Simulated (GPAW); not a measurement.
# Optical response of Cu3N

Wanted: where Cu3N starts to absorb, how strongly, and its refractive index. The cell comes from an older database entry, whose edges can differ from later determinations, mostly by under a per cent.

Method: DFT, PBE, plane-wave PAW (GPAW data sets), scalar-relativistic, RPA, optical limit, in GPAW 26.7.0.

The database entry behind the starting cell differs from later determinations by our own check (0.1 to 0.3 % short, probably kX units), so it need not match the best structure at ambient conditions.

### Step 1. Set-up

Symmetry: Pm-3m, No. 221, cubic system. Conventional cell: a = 3.807 Å, b = 3.807 Å, c = 3.807 Å, α = 90.00°, β = 90.00°, γ = 90.00°. Nearest to Cu lie 2 N at 1.90 Å. Nearest to N lie 6 Cu at 1.90 Å. Farther neighbours and most contacts between anions are not listed.

Coordinates:

```cif
data_structure
_symmetry_space_group_name_H-M 'P 1'
_symmetry_Int_Tables_number 1
_cell_length_a 3.8070
_cell_length_b 3.8070
_cell_length_c 3.8070
_cell_angle_alpha 90.000
_cell_angle_beta 90.000
_cell_angle_gamma 90.000
_cell_volume 55.18
loop_
_atom_site_label
_atom_site_type_symbol
_atom_site_fract_x
_atom_site_fract_y
_atom_site_fract_z
_atom_site_occupancy
Cu1 Cu 0.00000 0.00000 0.50000 1
Cu2 Cu 0.00000 0.50000 0.00000 1
Cu3 Cu 0.50000 0.00000 0.00000 1
N4 N 0.00000 0.00000 0.00000 1
```

### Step 2. Bands for the response

The response needs many more empty bands than the density does.

This step: DFT, PBE, plane-wave PAW (GPAW data sets), scalar-relativistic, bands at fixed density (GPAW 26.7.0).

nscf.py

```python
from ase.dft.bandgap import bandgap
from gpaw import GPAW, FermiDirac

calc = GPAW('gs.gpw').fixed_density(kpts={'size': (8, 8, 8), 'gamma': True}, nbands=66, convergence={'bands': 60},
                                    occupations=FermiDirac(0.001), txt='nscf.txt')
print('gap (eV)', bandgap(calc, output=None)[0])
print('direct gap (eV)', bandgap(calc, direct=True, output=None)[0])
print('top band over the Fermi level (eV)', min(calc.get_eigenvalues(kpt=k)[59] for k in range(len(calc.get_ibz_k_points()))) - calc.get_fermi_level())
calc.write('full.gpw', mode='all')
```

Run with:

```sh
$ OMP_NUM_THREADS=1 python nscf.py
```

Numbers of over 12 decimals in the logs are rounded to 6 here.

Log:

```text
Diagonalizing LCAO Hamiltonian
Converting LCAO to pw mode
convergence criteria:
- Maximum integral of absolute [eigenst]ate change: 4e-08 eV^2 / valence electron
maximum number of iterations: 150

SCF iterations
|iter     |      energy | eigst |  dens |
|iter:   1||             | +3.39 |       |
|iter:   2||             | +2.15 |       |
|iter:   3||             | +0.81 |       |
|iter:   4||             | -0.42 |       |
|iter:   5||             | -1.26 |       |
|iter:   6||             | -2.08 |       |
|iter:   7||             | -2.77 |       |
|iter:   8||             | -3.41 |       |
|iter:   9||             | -3.93 |       |
|iter:  10||             | -4.49 |       |
|iter:  11||             | -5.02 |       |
|iter:  12||             | -5.43 |       |
|iter:  13||             | -5.68 |       |
|iter:  14||             | -5.85 |       |
|iter:  15||             | -5.97 |       |
|iter:  16||             | -6.13 |       |
|iter:  17||             | -6.23 |       |
|iter:  18||             | -6.40 |       |
|iter:  19||             | -6.49 |       |
|iter:  20||             | -6.65 |       |
|iter:  21||             | -6.74 |       |
|iter:  22||             | -6.83 |       |
|iter:  23||             | -7.05 |       |
|iter:  24||             | -7.21 |       |
|iter:  25||             | -7.17 |       |
|iter:  26||             | -7.23 |       |
|iter:  27||             | -7.56c|       |
SCF steps: 27
  __  _  _
 | _ |_)|_||  |
 |__||  | ||/\| - 26.7.0

Versions:
  Python: 3.12.14
  ASE:    3.29.0
  Numpy:  2.5.5
  Scipy:  1.18.1
  Libxc:  7.0.0

Input parameters:
  mode=PW(ecut=500.0),
  convergence={'bands': 60},
  gpts=array([20, 20, 20]),
  kpts=MonkhorstPack(size=(8, 8, 8), gamma=True),
  maxiter=150,
  nbands=66,
  occupations=Occupations(name='fermi-dirac', width=0.001, fixmagmom=False),
  parallel={},
  xc=XC(name='PBE')

--- standard output ---
gap (eV) 0.166211
direct gap (eV) 0.706790
top band over the Fermi level (eV) 39.617521
```

Wall time 94 s (1 thread of Arm Neoverse V1, shared host); peak memory 0.21 GiB.

Numbers from this step:

```
gap on the k-mesh      : 0.1662 eV
direct gap on the mesh : 0.7068 eV
```

### Step 3. Dielectric function, RPA

Transitions between filled and empty bands, summed over the zone, give the optical response, so mesh, band count and broadening shape it.

The induced potential is part of this response.

This step: DFT, PBE, plane-wave PAW (GPAW data sets), scalar-relativistic, RPA, optical limit (GPAW 26.7.0).

df.py

```python
from gpaw.response.df import DielectricFunction

df = DielectricFunction('full.gpw', frequencies={'type': 'nonlinear', 'domega0': 0.03, 'omega2': 8},
                        ecut=50,
                        eta=0.15,
                        nbands=60,
                        txt='df.txt')
for direction in ['x']:
    df.get_dielectric_function(xc='RPA', direction=direction, filename=f'df_{direction}.csv')
```

Run with:

```sh
$ OMP_NUM_THREADS=1 python df.py
```

Log:

```text
Using integrator: PointIntegrator
NonLinearFrequencyDescriptor(from 0.000 to 61.537 eV, 491 points)
Nonperiodic BCs:  [False False False]
Using integrator: PointIntegrator
NonLinearFrequencyDescriptor(from 0.000 to 61.537 eV, 491 points)
Nonperiodic BCs:  [False False False]

Calculating chi0 body with:
    Ground state adapter containing:
    Number of spins: 1
    Number of kpoints: 512
    Number of irreducible kpoints: 35
    Number of completely occupied states: 19
    Number of partially occupied states: 19

    Linear response parametrization:
    q_c: [0.0, 0.0, 0.0]
    Number of frequency points: 491
    Planewave cutoff: 50.0
    Number of bands: 60
    Number of planewaves: 33
    Broadening (eta): 0.15

Integrating chi0 body.

Symmetries of q_c:
    Direct symmetries (Uq -> q): 48
    Indirect symmetries (TUq -> q): 0
In total 48 allowed symmetries.

35 groups of equivalent kpoints. 93.1640625% reduction.

Integral kind: spectral function

Calculating chi0 optical extensions with:
    Ground state adapter containing:
    Number of spins: 1
    Number of kpoints: 512
    Number of irreducible kpoints: 35
    Number of completely occupied states: 19
    Number of partially occupied states: 19

    Linear response parametrization:
    Number of frequency points: 491
    Planewave cutoff: 50.0
    Number of bands: 60
    Number of planewaves: 33
    Broadening (eta): 0.15
Integrating chi0 head and wings.

Symmetries of q_c:
    Direct symmetries (Uq -> q): 48
    Indirect symmetries (TUq -> q): 0
In total 48 allowed symmetries.

35 groups of equivalent kpoints. 93.1640625% reduction.

Integral kind: spectral function wings
```

The job ended after 11 s (1 thread; peak memory 0.24 GiB).

Numbers from this step:

* electronic dielectric constant ε∞, mean over x, y and z (by symmetry where fewer were run): 16.64

Sum at mesh points, not converged in k; values under the direct gap are tails of Lorentzian lines. Table of Im ε, E ∥ x by photon energy; read off at these points:

```
photon energy (eV)  Im ε, E ∥ x
              0.00            0
              0.50         2.33
              1.00         7.99
              1.28         21.1
              1.50         13.8
              2.00         6.17
              2.50         10.9
              3.00         5.06
              3.50         9.16
              3.64         9.74
              4.00         5.92
              4.50         4.28
              5.00         4.49
              5.50         4.10
              6.00         4.45
              6.50         3.89
              7.00         3.71
              7.50         3.02
              8.00         2.73
              8.50         3.14
              9.00         3.08
              9.50         2.68
             10.00         2.30
             10.50         2.15
             11.00         1.54
             11.50         1.26
             12.00         1.22
             12.50         1.40
             13.00         1.27
             13.50         1.01
```

The reflectivity at normal incidence, E ∥ x has structure finer than the step of the table below, so its rows give means over 0.5 eV, whole bins alone (the curve runs from 0 to 14.0 eV). Peaks (eV: height): 1.31: 49.7, 2.62: 40.5, 3.81: 40.5, 6.28: 28.1, 10.74: 30.6, 13.08: 23.7.

Sum at mesh points, not converged in k. The reflectivity at normal incidence, E ∥ x by photon energy; means over each step:

```
photon energy (eV)  reflectivity at normal incidence, E ∥ x (%)
               0.5                                         39.6
               1.0                                         42.9
               1.5                                         42.9
               2.0                                         29.7
               2.5                                         37.0
               3.0                                         27.4
               3.5                                         35.7
               4.0                                         35.6
               4.5                                         24.8
               5.0                                         25.3
               5.5                                         23.7
               6.0                                         25.2
               6.5                                         26.3
               7.0                                         26.1
               7.5                                         23.0
               8.0                                         20.4
               8.5                                         22.1
               9.0                                         22.8
               9.5                                         25.2
              10.0                                         25.3
              10.5                                         29.0
              11.0                                         28.8
              11.5                                         22.6
              12.0                                         16.5
              12.5                                         17.0
              13.0                                         21.7
              13.5                                         17.9
```

Sum at mesh points, not converged in k; values under the direct gap are tails of Lorentzian lines. Im ε, E ∥ x against photon energy; read off at these points:

```
photon energy (eV)  without local fields  with local fields
              0.00                     0                  0
              0.50                  2.47               2.33
              1.00                  8.55               7.99
              1.28                  22.4               21.1
              1.50                  14.4               13.8
              2.00                  6.68               6.17
              2.50                  11.9               10.9
              3.00                  5.42               5.06
              3.50                  9.84               9.16
              3.59                  10.3               9.68
              4.00                  6.10               5.92
              4.50                  4.52               4.28
              5.00                  4.69               4.49
              5.50                  4.30               4.10
              6.00                  4.51               4.45
              6.50                  3.90               3.89
              7.00                  3.81               3.71
              7.50                  3.12               3.02
              8.00                  2.87               2.73
              8.50                  3.32               3.14
              9.00                  3.48               3.08
              9.50                  2.93               2.68
             10.00                  2.46               2.30
             10.50                  2.34               2.15
             11.00                  1.65               1.54
             11.50                  1.41               1.26
             12.00                  1.51               1.22
             12.50                  1.74               1.40
             13.00                  1.39               1.27
             13.50                  1.20               1.01
```

The loss function −Im 1/ε at q → 0, E ∥ x has structure finer than the step of the table below, so its rows give means over 0.5 eV, whole bins alone (the curve runs from 0 to 14.0 eV). Peaks (eV: height): 11.87: 0.898.

Sum at mesh points, not converged in k; values under the direct gap are tails of Lorentzian lines. The loss function −Im 1/ε at q → 0, E ∥ x by energy loss; means over each step:

```
energy loss (eV)  loss function −Im 1/ε at q → 0, E ∥ x
             0.5                                0.00791
             1.0                                 0.0230
             1.5                                 0.0747
             2.0                                 0.0824
             2.5                                 0.0845
             3.0                                  0.119
             3.5                                 0.0972
             4.0                                  0.164
             4.5                                  0.212
             5.0                                  0.203
             5.5                                  0.223
             6.0                                  0.210
             6.5                                  0.248
             7.0                                  0.273
             7.5                                  0.333
             8.0                                  0.344
             8.5                                  0.330
             9.0                                  0.334
             9.5                                  0.369
            10.0                                  0.412
            10.5                                  0.429
            11.0                                  0.582
            11.5                                  0.773
            12.0                                  0.817
            12.5                                  0.728
            13.0                                  0.795
            13.5                                  0.994
```

Optical constants at common wavelengths, from n + ik = √ε:

```
wavelength (nm)     n      k  R (%)     1/α
           1550  4.28  1.021   40.8  121 nm
            633  2.75  1.048   27.5   48 nm
            532  2.96  1.516   34.1   28 nm
            450  1.96  1.777   34.2   20 nm
            308  1.65  1.747   34.5   14 nm
            248  1.72  1.307   24.4   15 nm
            193  1.46  1.406   27.3   11 nm
```

Below the direct gap, k and the depth come from the tails of the Lorentzian lines, not from transitions.

Rows near the edge hang on the gap, which this functional as a rule makes too small, and phonon-assisted absorption is left out.

### Step 4. Summary of results

| Quantity | Value |
| --- | --- |
| electronic dielectric constant ε∞, mean over x, y and z (by symmetry where fewer were run) (RPA) | 16.6 |

**Reading.** At this level (PBE, RPA) Cu3N has ε∞ = 16.6 and n = 4.28 at 1550 nm. On the mesh the gap is 0.17 eV and the least direct gap 0.71 eV, so on this mesh the band edges lie at different points. Local fields change the static value along x from 17.59 to 16.64 (-5 %). Excitons and phonon-assisted transitions are missing; PBE gaps are as a rule too small, which pulls the onset down and ε∞ up. The gap is small and seen on the mesh alone; bands may touch between the points, and no carriers' term was added. In this version of GPAW the matrix elements of the optical limit are incomplete, which can lower ε − 1 by up to a tenth where first-row anions or d states rule, and shift it by more in d metals. The sum runs over mesh points 0.21 Å⁻¹ apart with no interpolation, so peaks are partly noise of the mesh; over so small a direct gap single mesh points weigh heavily, so ε∞, n and their changes from run to run can be far off.

[Machine, clock and banner lines and Python warnings are left out of the logs.]

[Logs are printed without paths, hosts, clocks, repeated set-up lines and the standing remarks that a program may print on its own settings, such as how far it seeks lower states.]

[Hosts, paths, dates, database ids (printed as entryN), source tags and the programs' standing remarks are cut or masked in the printed files.]
